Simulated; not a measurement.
# N_i (7-fold void) (−1) in a 120-atom cell of Be3N2 (P6_3/mmc), part 2 of 2

Wanted: the geometry of N_i (7-fold void) at charge −1 in Be3N2 (P6_3/mmc), and the states that it brings. We take a cell of 120 host atoms with 1 N put in.

Plane-wave PAW DFT, PBEsol; relaxation and single points of a defect supercell at fixed charge in a uniform background.

So far: The starting structure; Relaxing the atoms, PBEsol.

## Step 2: Relaxing the atoms, PBEsol (continued)

Level of this step: plane-wave PAW DFT, PBEsol; relaxation of all atoms of a defect supercell at fixed charge in a uniform background.

Relaxation path:

```
step  energy less that of the first step (eV)  largest force component (eV/Å)
   1                                   0.0000                          5.7210
   2                                  -3.9816                          3.8858
   3                                  -6.4127                          1.2834
   4                                  -7.0686                          1.1825
   5                                  -7.4913                          0.4606
   6                                  -7.6456                          0.2734
   7                                  -7.6773                          0.5733
   8                                  -7.7230                          0.1906
   9                                  -7.6969                          0.2948
  10                                  -7.7378                          0.1283
  11                                  -7.6298                          0.6498
  12                                  -7.7422                          0.0576
  13                                  -7.7322                          0.2873
  14                                  -7.7440                          0.0310
  15                                  -7.7434                          0.0651
  16                                  -7.7450                          0.0166
```

Relaxation steps 9, 11, 13, 15 were tried and not accepted.

The atoms that moved most (Å, from the sites as typed, ahead of the random displacement, the mean shift of all atoms taken out):

```
 atom      dx      dy      dz  length
 N109   0.318  -0.195  -0.548   0.663
 N121   0.559  -0.313   0.002   0.641
 Be91   0.456  -0.296   0.104   0.554
 Be92  -0.014   0.230   0.223   0.320
 Be33  -0.307  -0.037   0.080   0.320
 Be45  -0.050   0.002   0.294   0.298
Be104  -0.002   0.045   0.293   0.297
 Be73   0.036  -0.014  -0.290   0.292
```

The largest force component ends at 0.0166 eV/Å, within the tolerance of 0.02 eV/Å. The energy fell by 7.74 eV, counted from the randomly displaced start.

Neighbours of N121 at the end:

```
 atom  distance (Å)
 Be92         1.606
 Be33         1.615
 Be97         1.711
Be103         1.716
 Be91         1.736
 N109         1.978
  N57         2.250
 N116         2.348
 N110         2.353
```

## Step 3: Single point

The relaxed structure is kept and the sampling changed to a 2×2×2 shifted mesh. This run also reports how far each state near the gap is spread, and the spin density at the nuclei.

The sampling is now a 2×2×2 shifted mesh.

qm1_M2.point/input.yaml

```yaml
crystal:
  checkpoint: "../qm1_M2.relax.run"
  host: checkpoint
total_charge: -1
basis:
  ecutwfc: 420
  xc_grid: 2
hamiltonian:
  xc: pbesol
kpoints:
  mp_grid: { grid: [2, 2, 2], shift: [0.5, 0.5, 0.5] }
magnetization:
  spin_polarized: true
  initial_magnetization: 2
  spin_locking: { lock_magnetization: hard }
scf:
  occupations: { method: fermi_dirac, width: 0.01 }
  max_iter: 60
output:
  forces: true
  eigenvalues: true
  charged_corrections:
    epsilon: [4.54, 4.54, 5.47]
    static_epsilon: [11.71, 11.71, 32.82]
    defect_position: [0.5, 0.666667, 0.09025]
  eigenstates: { localisation: true }
  populations: true
  efg: {}
  band_densities: [{ bands: [v1, v1] }, { bands: [c1, c1] }]
  write_density: true
  write_potential: true
  volumetric_format: npy
checkpoint:
  read: "../qm1_M2.relax.run"
  write: "../qm1_M2.point.run"
  compress: false
  write_wavefunctions: false
  write_every: 100000
```

On the command line:

```console
$ dft run input.yaml --threads 4 --pin off --max-ram 7536MiB --backend cpu --events-out ev --progress --plain --runs-dir out
```

Numbers of over 12 decimals in the logs are rounded to 6 here.

The log of the run:

```text
[...]
crystal.checkpoint: the structure is that of <dir>, a `relax` run, at its step 16: its result, under pbesol at a charge of -1 e; 121 atoms read, 0 with a starting moment; crystal.structure_sha256 for this input is
[...]
Crystal: 121 atoms, lattice volume = 812.349 Å³
Basis set: ecut = 420 eV, 15933 PW (Γ), exchange–correlation on 144×144×144 points (8 copies of the dense FFT grid, shifted against one another)
Bands: 317, of which v1, the nominal top of the filled ones, is band 195 counted from 1 (194 counted from 0)
Symmetry: 1 space group operations
[...]
k-points: 4 of 8 (time reversal used)
[...]
Stability of the state it starts from, as read at its close in the collinear treatment: not read negative (Ritz values of 1 − χ₀K, real part plus size of imaginary part, from 1.1 to 1.4, by its mixing steps under no symmetry); [...]
Starting moments: Σ|m| = 2 μB on 121 of 121 sites; this step starts from the density that it was given
[...]
iter 1 solved again at ethr=4.39e-7 eV; its pass at ethr=3.10e-3 eV (dr2=1.71e-3 eV) is discarded
[...]
SCF iter   7: F=-25168.348976 eV  HF=-25168.348976 eV  |F-HF|=1.05e-9  |Δ(HF+E_count)|=   1.30e-9  Δρ=3.67e-7 (↑3.50e-7 ↓3.67e-7)  dr2=2.39e-9  dr2_m=3.51e-10  M=2.000 μB ∫|m|=2.079 μB  ethr=5.88e-12  ⟨swp⟩=6.0  Hψ=9887  notcnv=0
SCF 1 converged in 7 iterations: F = -25168.348976 eV  dr2 = 2.39e-9
[...]
SCF converged after 7 iterations
[...]
Magnetization: 2.0000 μB (196.0000 up, 194.0000 down)
Absolute magnetization: 2.0819 μB (∫|ρ↑−ρ↓|, with the PAW one-centre terms)
[...]
Per-site moments (μB) at R_I (Å): [(0.000494187, 0.689826), (0.000335675, 0.687653), (0.000243957, 0.688101), [... 118 left out ...]
Free energy (F): -25168.348976 eV
[...]
Internal energy: -25168.348976 eV  (E = F + TS)
E sigma→0 (E₀):  -25168.348976 eV
Fermi energy:    9.130680 (↑ 10.757169, ↓ 8.382851) eV
[...]
--- Forces (eV/Å), atoms counted from 1 ---
  atom   1  Be     0.00228178    -0.00074435    -0.00346231
  atom   2  Be     0.00514394    -0.00467791     0.00536706
  [... 30 atoms left out ...]
  atom  33  Be    -0.01111997    -0.01646550     0.01238826
  [... 17 atoms left out ...]
  atom  51  N      0.00940500    -0.01119508    -0.01019132
  [... 5 atoms left out ...]
  atom  57  N     -0.03248213    -0.00346432    -0.02362696
  [... 33 atoms left out ...]
  atom  91  Be     0.00232337    -0.01054354    -0.00333476
  atom  92  Be     0.01538603    -0.00301378     0.00154602
  [... 4 atoms left out ...]
  atom  97  Be     0.00128503    -0.02834703     0.00110252
  [... 5 atoms left out ...]
  atom 103  Be     0.01827715     0.01927677    -0.03844614
  [... 6 atoms left out ...]
  atom 110  N      0.00438464    -0.00307314     0.01815975
  [... 4 atoms left out ...]
  atom 115  N      0.00508506     0.01783389     0.00091477
  [... 5 atoms left out ...]
  atom 121  N      0.02231164     0.01380439     0.03734688
  max |Σ_I F_I| component: 4.99e-6 eV/Å
--- PAW observables at the nuclei: V_zz in 10²¹ V/m², potentials from the cell's mean, atoms counted from 1 ---
  [... 64 lines on atoms farther from the defect left out ...]
  atom  33  Be V_zz =    +0.396035   η = 0.3457   by run symmetry: allowed
            electrostatic potential = -244.168197 V   contact ρ = 235.784643 e/Å³   contact ρ_s (e/Å³): all electrons -0.005250, valence -0.000101
  [... 34 lines on atoms farther from the defect left out ...]
  atom  51  N  V_zz =    -1.725113   η = 0.2480   by run symmetry: allowed
[...]
atom  57  N  V_zz =    +2.650423   η = 0.9929   by run symmetry: allowed
[...]
atom  91  Be V_zz =    -0.362291   η = 0.3198   by run symmetry: allowed
[...]
atom  92  Be V_zz =    +0.652815   η = 0.1477   by run symmetry: allowed
[...]
atom  97  Be V_zz =    -0.760889   η = 0.8402   by run symmetry: allowed
[...]
atom 103  Be V_zz =    +0.698251   η = 0.3785   by run symmetry: allowed
[...]
atom 110  N  V_zz =    +0.767727   η = 0.9793   by run symmetry: allowed
[...]
atom 115  N  V_zz =    +2.014829   η = 0.3297   by run symmetry: allowed
[...]
atom 121  N  V_zz =    -5.619374   η = 0.4267   by run symmetry: allowed
[...]
F Makov-Payne    = n/a  (the rows are of the electrons' constant alone; dft place-levels tells what screens the charge)
[...]
--- Band table (eV; the first three rows and the last of 8) ---
[...]
[... further k-points left out ...]
--- Löwdin populations: 121 sites ---
  site symbol       q [e]    m [muB]
     0     Be      0.5230     0.0001
     1     Be      0.5199    -0.0000
  [... 30 atoms left out ...]
    32     Be      0.4959    -0.0041
  [... 17 atoms left out ...]
    50      N      6.8163     0.0032
  [... 5 atoms left out ...]
    56      N      6.7145     0.2672
  [... 33 atoms left out ...]
    90     Be      0.4997    -0.0002
    91     Be      0.4963    -0.0034
  [... 4 atoms left out ...]
    96     Be      0.4902    -0.0063
  [... 5 atoms left out ...]
   102     Be      0.4941    -0.0029
  [... 6 atoms left out ...]
   109      N      6.7254     0.1532
  [... 4 atoms left out ...]
   114      N      6.8353     0.0272
  [... 5 atoms left out ...]
   120      N      6.4718     0.7765
  spilling = 0.048696 (of n_electrons = 390.000000)
--- Band densities, each state counted as filled ---
  window                                       electrons  max residual (eV)  cut levels
  bands: [v1, v1]                    1.000000 + 1.000000             2.2e-4           0
  bands: [c1, c1]                    1.000000 + 1.000000             1.8e-4           0
```

Wall time 3.7 min (4 threads of Arm Neoverse V2, shared host); peak memory 5.2 GiB; 14 min of CPU time.

Under PBEsol at a 2×2×2 shifted mesh the largest force component on this structure is 0.04 eV/Å.

States next to the filling edge at the first k-point, on the run's own zero (eigenstates.tsv). The participation number counts the atoms that a state is spread over, of 121; bands count from 0.

```
spin  band  energy (eV)  occupation  participation  largest share on  share
down   188        7.448        1.00           67.3               N27   0.03
down   189        7.475        1.00           57.9              N118   0.04
down   190        7.527        1.00           55.2               N86   0.04
down   191        7.617        1.00           38.0               N30   0.10
down   192        7.831        1.00           59.3              N119   0.05
down   193        8.044        1.00           11.8              N121   0.19
down   194        8.673        0.00            8.0              N121   0.27
down   195       10.681        0.00            5.1              N109   0.32
down   196       12.321        0.00           98.2              Be70   0.02
down   197       12.440        0.00           88.6              Be13   0.03
down   198       12.543        0.00           87.7              Be14   0.02
  up   190        7.489        1.00           54.0               N86   0.06
  up   191        7.569        1.00           41.1               N30   0.09
  up   192        7.794        1.00           57.5              N119   0.05
  up   193        7.856        1.00           16.7              N116   0.15
  up   194        7.997        1.00           12.4              N121   0.20
  up   195        9.589        1.00            4.7              N109   0.34
  up   196       12.310        0.00           98.6              Be43   0.02
  up   197       12.425        0.00           90.3              Be13   0.03
  up   198       12.526        0.00           88.2              Be14   0.02
  up   199       12.978        0.00           77.8              Be15   0.03
  up   200       13.014        0.00           83.1              Be44   0.03
```

Under PBEsol at the first k-point of a 2×2×2 shifted mesh, the highest filled state is spin up, spread over 5 of 121 atoms, and the lowest empty one, 0.92 eV below it, is spin down, spread over 8 of 121 atoms.

Löwdin populations of the atoms near the centre, and their excess over far atoms of the same element, which can also hold differences between inequivalent host sites (the log counts sites from 0):

```
 atom  distance from the centre (Å)  electrons  excess
 N121                          0.64      6.472  -0.361
 Be91                          1.09      0.500  -0.020
 Be97                          1.69      0.490  -0.030
 Be33                          1.70      0.496  -0.024
 Be92                          1.76      0.496  -0.024
 N110                          2.01      6.725  -0.108
  N51                          2.08      6.816  -0.017
Be103                          2.12      0.494  -0.026
```

The largest moments in the atoms' spheres: N121 0.50, N109 0.33, N57 0.17, N110 0.11, N119 0.03, N115 0.02 μB.

Contact couplings A = (2/3) μ0 ge μB gN μN ρs / (2S h), for each element's most abundant magnetic isotope:

```
 atom  isotope  distance from the centre (Å)  contact spin density (e/Å³)  A (MHz)
 N109      14N                          2.47                         1.13     27.1
 N121      14N                          0.64                        0.957     22.9
  N57      14N                          2.37                        0.447     10.7
 N110      14N                          2.01                        0.384      9.2
 N119      14N                          4.46                        0.117      2.8
Be103      9Be                          2.12                      -0.0462      2.2
 N115      14N                          2.25                       0.0858      2.1
  N30      14N                          4.47                       0.0843      2.0
 Be91      9Be                          1.09                       0.0380     -1.8
 N118      14N                          3.30                       0.0676      1.6
```

Spin density in the bc plane at fractional x = 0.500, through the centre, with atoms of Be and N within 0.45 Å of it.

Values in units of 1e-1 e/Å³, 13 rows by 16 columns, each cell a mean:
```
0.0 0.0 0.0 0.0 0.0 0.1 1.1 5.1 2.8 0.1 0.2 0.0 0.0 0.0 0.0 0.0
0.0 0.0 0.0 0.0 0.0 0.2 1.2 1.8 0.3 0.0 0.0 0.0 0.0 0.0 0.0 0.0
0.0 0.0 0.0 0.0 0.0 0.0 0.1 0.1 0.0 0.0 0.2 0.0 0.0 0.0 0.0 0.0
0.0 0.0 0.0 0.0 0.0 0.0 0.0 0.0 0.0 0.0 0.1 0.1 0.0 0.0 0.0 0.0
0.0 0.0 0.0 0.0 0.0 0.0 0.0 0.0 0.0 0.0 0.0 0.0 0.0 0.0 0.0 0.0
0.0 0.0 0.0 0.0 0.0 0.0 0.0 0.0 0.0 0.0 0.0 0.0 0.0 0.0 0.0 0.0
0.0 0.0 0.0 0.0 0.0 0.0 0.0 0.0 0.1 0.0 0.0 0.0 0.0 0.0 0.0 0.0
0.0 0.0 0.0 0.0 0.0 0.0 0.0 0.0 0.0 0.0 0.0 0.0 0.0 0.0 0.0 0.0
0.0 0.0 0.0 0.0 0.0 0.0 0.0 0.0 0.0 0.0 0.0 0.0 0.0 0.0 0.1 0.0
0.0 0.0 0.0 0.0 0.0 0.0 0.0 0.0 0.0 0.0 0.0 0.0 0.2 0.2 0.1 0.0
0.0 0.0 0.0 0.0 0.0 0.0 0.0 0.1 0.4 1.0 0.9 0.3 0.0 0.1 0.0 0.0
0.0 0.0 0.0 0.0 0.0 0.0 0.0 0.0 1.4 6.2 3.5 0.7 0.1 0.0 0.0 0.0
0.0 0.0 0.0 0.0 0.0 0.0 0.2 1.2 0.7 3.7 1.7 0.1 0.0 0.0 0.0 0.0
```
Columns run along b (9.8 Å), rows up along c (9.7 Å). Atoms in or near the plane, at fractional coordinates: Be at (0.33, 0.06), Be at (0.17, 0.58), Be at (0.17, 0.92), Be at (0.34, 0.41), Be at (0.00, 0.22), Be at (0.00, 0.74), N at (0.01, 0.00), N at (0.00, 0.50), N at (0.34, 0.24), N at (0.17, 0.75), Be at (0.78, 0.09), Be at (0.67, 0.58), Be at (0.64, 0.92), Be at (0.84, 0.42) and more.

Valence density in the bc plane at fractional x = 0.500, through the centre, with atoms of Be and N within 0.45 Å of it. It is the smooth field of the valence electrons, not physical close to the nuclei.

Values in e/Å³, 13 rows by 16 columns, each cell a mean:
```
2.1 0.8 0.2 0.2 0.2 0.2 1.4 3.3 1.6 0.4 0.2 0.2 0.1 0.1 0.3 1.3
0.3 0.3 0.3 0.3 0.1 0.1 0.6 1.5 0.8 0.4 0.4 0.3 0.1 0.1 0.1 0.2
0.2 0.7 2.0 1.6 0.3 0.1 0.2 0.2 0.3 0.8 2.2 1.5 0.3 0.1 0.1 0.2
0.2 0.9 2.8 2.1 0.4 0.1 0.2 0.2 0.2 0.9 2.8 1.9 0.3 0.1 0.2 0.2
0.2 0.3 0.6 0.5 0.2 0.1 0.1 0.2 0.2 0.3 0.6 0.4 0.1 0.1 0.1 0.2
1.6 0.6 0.2 0.2 0.2 0.1 0.3 1.1 1.4 0.5 0.2 0.2 0.2 0.1 0.3 1.2
3.0 0.9 0.2 0.2 0.2 0.2 0.5 2.4 3.0 0.8 0.2 0.2 0.2 0.2 0.5 2.3
0.7 0.3 0.1 0.1 0.2 0.1 0.3 0.7 0.8 0.3 0.1 0.1 0.2 0.2 0.3 0.6
0.1 0.1 0.1 0.1 0.4 0.8 0.5 0.2 0.2 0.1 0.1 0.1 0.6 1.1 0.5 0.2
0.2 0.2 0.1 0.2 1.2 3.1 1.9 0.4 0.1 0.2 0.1 0.2 1.7 3.4 1.6 0.3
0.2 0.2 0.1 0.1 0.7 1.9 1.1 0.3 0.4 0.7 0.5 0.3 0.8 1.5 0.7 0.2
0.5 0.3 0.1 0.1 0.2 0.3 0.2 0.2 0.8 3.0 2.2 0.5 0.2 0.2 0.2 0.4
2.9 1.0 0.2 0.2 0.2 0.2 0.6 0.9 0.7 1.6 1.2 0.4 0.2 0.1 0.3 1.8
```
Columns run along b (9.8 Å), rows up along c (9.7 Å). Atoms in or near the plane, at fractional coordinates: Be at (0.33, 0.06), Be at (0.17, 0.58), Be at (0.17, 0.92), Be at (0.34, 0.41), Be at (0.00, 0.22), Be at (0.00, 0.74), N at (0.01, 0.00), N at (0.00, 0.50), N at (0.34, 0.24), N at (0.17, 0.75), Be at (0.78, 0.09), Be at (0.67, 0.58), Be at (0.64, 0.92), Be at (0.84, 0.42) and more.

Electrostatic potential energy in the bc plane at fractional x = 0.500, through the centre, with atoms of Be and N within 0.45 Å of it. With pseudopotentials it is smooth inside the atoms' cores, unlike the true potential.

Ten even steps from '_' (-49 eV) to '@' (12 eV), each cell a mean:
```
..--####++++##%%@@%%%%**..__==%%%%++==**%%@@@@@@@@@@%%--
##%%%%++....++%%@@@@@@**____--%%**::..==%%@@@@@@@@@@@@%%
@@@@%%**----**@@@@@@@@%%++==##%%##==--++%%@@@@@@@@@@@@@@
@@@@@@%%####%%@@@@@@@@@@%%%%%%%%%%####%%@@@@@@@@@@@@@@@@
**##%%##==++%%@@@@@@@@@@##====**%%##====%%@@@@@@@@@@%%##
::==##==____++@@@@@@@@%%++....++%%--____++@@@@@@@@@@##--
::==##++....++@@@@@@@@@@##====##%%++..::**@@@@@@@@@@##--
**##@@%%****%%@@@@@@@@@@@@%%%%@@@@%%####@@@@@@@@@@@@%%##
@@@@@@%%****%%@@@@@@@@@@@@@@@@@@@@##++++##@@@@@@@@@@@@@@
%%@@%%++::::++%%@@@@@@@@@@@@@@@@%%++..::++%%@@@@@@@@@@@@
--**%%**::::++%%@@@@@@@@%%++==**%%**::--**%%@@@@@@@@%%==
__::##%%****%%@@@@%%%%@@**____--%%%%####%%@@%%%%%%%%**__
..==%%@@@@@@@@%%##++**%%**::..==%%@@@@@@@@%%**==++####--
##%%@@@@@@@@@@%%==..::**%%####%%@@@@@@@@@@%%==..::**%%%%
@@@@@@@@@@@@@@%%++::--##@@@@@@@@@@@@@@@@@@%%**--==##@@@@
@@@@@@@@@@@@@@@@%%####%%@@@@@@@@@@@@@@@@@@@@%%##%%@@@@@@
%%@@@@@@@@@@@@@@%%++**%%@@##**##%%@@@@@@@@@@++--++%%@@%%
==**@@@@@@@@@@%%==__..**##==..--##@@@@@@@@##..__..####==
..++%%@@@@@@@@@@==__..**%%==::==##@@@@@@@@%%--..--##**::
==**%%@@@@@@@@@@%%++**%%@@##**##%%%%@@@@@@%%####%%@@##==
%%%%@@@@@@@@@@@@%%####@@@@@@@@##----**@@##++==##@@@@@@%%
@@@@@@@@@@@@@@%%++::==##@@@@@@++____--%%++....++%%@@@@@@
--++%%@@@@@@@@##==..--##@@@@@@**::..++%%**----**%%@@@@**
__..##@@%%%%%%%%**++**%%##**%%@@%%##%%%%%%%%##%%@@@@##..
```
Columns run along b (9.8 Å; values clipped at the 3rd and 97th percentile), rows up along c (9.7 Å). Atoms in or near the plane, at fractional coordinates: Be at (0.33, 0.06), Be at (0.17, 0.58), Be at (0.17, 0.92), Be at (0.34, 0.41), Be at (0.00, 0.22), Be at (0.00, 0.74), N at (0.01, 0.00), N at (0.00, 0.50), N at (0.34, 0.24), N at (0.17, 0.75), Be at (0.78, 0.09), Be at (0.67, 0.58), Be at (0.64, 0.92), Be at (0.84, 0.42) and more.

From the caveats of place-levels on the PBEsol run of this state at a 2×2×2 shifted mesh, each cut to its opening words:

- charge −1 (2 μB): the far atoms show a dipole or second moment of the defect's charge, for which the correction takes or leaves out 2.562 eV: further moments aren't read, and [...]
- charge −1 (2 μB): its displacements don't fall off away from the defect: farther atoms stand 0.037 Å off the host's places
- charge −1 (2 μB): its moments are held at its close (magnetization.spin_locking), by a field of 0.463 eV a Bohr magneton, and its energy and levels are of the state that this [...]

## Step 4: What came out

```json
{"charge": "−1", "total moment": "2.00 μB, locked in the input", "energy over the lowest state of this charge, uncorrected": "4.30 eV", "energy gained in the first finished relaxation of this state as set up": "7.74 eV, from the start as set up", "largest displacement from the places given at the start": "0.66 Å", "neighbours of N121": "Be 1.61, Be 1.62, Be 1.71, Be 1.72, Be 1.74, N 1.98 Å", "correction by place-levels, image charge and alignment (PBEsol)": "0.10 eV", "highest filled state at the first k-point": "spin up, spread over 5 of 121 atoms", "lowest empty state at the first k-point": "0.92 eV below it, spin down, spread over 8 of 121 atoms", "largest moment in an atom's sphere": "0.50 μB on N121", "largest contact hyperfine coupling": "27 MHz (14N, N109)"}
```

What this shows: At charge −1 the cell relaxes by 7.74 eV from its start (a figure that depends in part on that start) in its first finished relaxation; after the last one (PBEsol) atoms stand up to 0.66 Å from the places given at the start; at the first k-point the highest filled state is spread over 5 of 121 atoms and the lowest empty one lies 0.92 eV below it. place-levels (PBEsol) holds charge −1 at 0 μB (lowest) and 2 μB (4.37 eV over the lowest), and puts (0/−1) at 0.82 eV and (−1/−2) at 5.27 eV (no change of the lowest state) above the valence top, with a gap of 3.25 eV. Another run of this charge, with another spin or start, lies 4.30 eV lower under PBEsol at a 2×2×2 shifted mesh, so this is not the ground state. The energy fell by 7.745 eV from the randomly displaced start; against the sites as typed, N109 ends farthest off, by 0.66 Å, once the mean shift is taken out. N121 ends 0.64 Å from where it was put, so the defect's name tells the start alone. What this leaves open: PBEsol makes the gap too small and tends to spread out bound carriers.

[Logs are printed without paths, hosts, clocks, repeated set-up lines and the standing remarks that a program may print on its own settings, such as how far it seeks lower states.]

[Hosts, paths, dates, database ids (printed as entryN), source tags and the programs' standing remarks are cut or masked in the printed files.]

[A defect's name tells the site on which it was built; relaxed atoms can leave that site.]

[For some hosts the program warned that the k-mesh of the response run may be too coarse for force constants and the static dielectric constant; such warnings are not shown here.]
